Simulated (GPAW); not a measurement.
Computed B K edges (GPAW, LDA, excited-electron core hole (neutral cell), supercells with 5.5 to 6.9 Å between holes, Gaussian full width 0.9 eV up to 4 eV, rising linearly to 3.5 eV at 25 eV) of these absorbers are given in random order:
A. LiB (P6_3/mmc): 2 B at 1.55 Å (linear, site symmetry -6m2)
B. ZrB2 (P6/mmm): 3 B at 1.83 Å (trigonal planar, site symmetry -6m2)

Energy from 184.2 eV of photon energy (total-energy differences, less 5.6 eV, the free-atom term for the hole's spin); mean of 1 over the first 20 eV. In the free atom LDA prices this hole about 2 eV below PBE, which is itself good to a few eV.

| E (eV) | spectrum 1 | spectrum 2 |
| --- | --- | --- |
| -2.0 | 0.00 | 0.00 |
| -1.4 | 0.00 | 0.00 |
| -0.8 | 0.01 | 0.00 |
| -0.2 | 0.24 | 0.00 |
| 0.4 | 0.71 | 0.02 |
| 1.0 | 0.82 | 0.27 |
| 1.6 | 0.68 | 0.75 |
| 2.2 | 0.79 | 0.95 |
| 2.8 | 0.93 | 0.83 |
| 3.4 | 1.13 | 0.82 |
| 4.0 | 1.68 | 1.08 |
| 4.6 | 1.92 | 1.20 |
| 5.2 | 1.64 | 1.40 |
| 5.8 | 1.45 | 1.78 |
| 6.4 | 1.31 | 1.75 |
| 7.0 | 1.40 | 1.49 |
| 7.6 | 1.59 | 1.39 |
| 8.2 | 1.49 | 1.53 |
| 8.8 | 1.09 | 1.63 |
| 9.4 | 0.74 | 1.65 |
| 10.0 | 0.65 | 1.66 |
| 10.6 | 0.78 | 1.55 |
| 11.2 | 0.95 | 1.33 |
| 11.8 | 0.99 | 1.13 |
| 12.4 | 0.91 | 1.03 |
| 13.0 | 0.80 | 0.98 |
| 13.6 | 0.68 | 0.93 |
| 14.2 | 0.56 | 0.85 |
| 14.8 | 0.49 | 0.79 |
| 15.4 | 0.51 | 0.75 |
| 16.0 | 0.59 | 0.71 |
| 16.6 | 0.71 | 0.62 |
| 17.2 | 0.85 | 0.49 |
| 17.8 | 0.97 | 0.38 |
| 18.4 | 1.06 | 0.31 |
| 19.0 | 1.10 | 0.30 |
| 19.6 | 1.12 | 0.32 |
| 20.2 | 1.11 | 0.35 |
| 20.8 | 1.08 | 0.38 |
| 21.4 | 1.03 | 0.41 |
| 22.0 | 0.95 | 0.45 |
| 22.6 | 0.89 | 0.51 |
| 23.2 | 0.85 | 0.59 |
| 23.8 | 0.85 | 0.66 |
| 24.4 | 0.88 | 0.71 |
| 25.0 | 0.90 | 0.74 |
| 25.6 | 0.90 | 0.73 |
| 26.2 | 0.86 | 0.70 |
| 26.8 | 0.80 | 0.65 |
| 27.4 | 0.73 | 0.59 |
| 28.0 | 0.66 | 0.53 |
| 28.6 | 0.60 | 0.48 |
| 29.2 | 0.54 | 0.45 |
| 29.8 | 0.50 | 0.44 |
| 30.4 | 0.47 | 0.45 |

Q: Which spectrum belongs to which crystal?

Spectrum 1 is A (rising edge 184.5 eV, maxima 0.9 eV (0.82), 4.5 eV (1.94) and 7.7 eV (1.60) above its zero). Spectrum 2 is B (rising edge 185.6 eV, maxima 1.2 eV (0.96), 5.0 eV (1.83) and 8.7 eV (1.67) above its zero). After the best relative shift (up to 4 eV allowed) the shapes differ by 35 % r.m.s. (of the curve's own r.m.s. level). Between 0 and 20 eV on the axis shown, they part most near 9.8 eV, where ZrB2 (P6/mmm) is higher by 1.0. The rising edges span 1.1 eV, lowest for LiB (P6_3/mmc). The higher edge belongs to the site with more neighbours (3 against 2).

 Lifetime broadening is put in by hand, and intensities beyond about 20 eV depend on it. Meshes are coarse enough for small ripples in LiB (P6_3/mmc) and ZrB2 (P6/mmm). Some cells keep the holes under 6.5 Å apart, so shapes are probably not fully converged. The structures are entries of the Crystallography Open Database and the Materials Project (computed), used as given.

Measured cost of this study's runs, whether or not they are used above (GPAW, LDA), on shared hosts:

| run | formula | atoms | k-mesh | cutoff | spectrum's k-mesh | empty bands | core hole | hardware | wall time |
| --- | --- | --- | --- | --- | --- | --- | --- | --- | --- |
| SCF | ZrB2 | 3 | 9×9×7 | 430 eV | – | – | – | 2 MPI ranks of Arm Neoverse V2 | 5.5 s |
| SCF | ZrB2 | 18 | 4×4×3 | 430 eV | – | – | – | 2 MPI ranks of Arm Neoverse V2 | 100 s |
| core-level spectrum | ZrB2 | 18 | 4×4×3 | 430 eV | 5×5×4 | 143 | XCH | 2 MPI ranks of Arm Neoverse V2 | 7.3 min |
| SCF | ZrB2 | 9 | 5×5×5 | 430 eV | – | – | – | 2 MPI ranks of Arm Neoverse V2 | 35 s |
| SCF | LiB | 4 | 7×7×8 | 500 eV | – | – | – | 4 MPI ranks of Arm Neoverse V2 | 8.2 s |
| SCF | LiB | 24 | 3×3×3 | 500 eV | – | – | – | 4 MPI ranks of Arm Neoverse V2 | 22 s |
| core-level spectrum | LiB | 24 | 3×3×3 | 500 eV | 4×4×4 | 156 | XCH | 4 MPI ranks of Arm Neoverse V2 | 5.3 min |

[Hosts, paths, dates, database ids (printed as entryN), source tags and the programs' standing remarks are cut or masked in the printed files.]
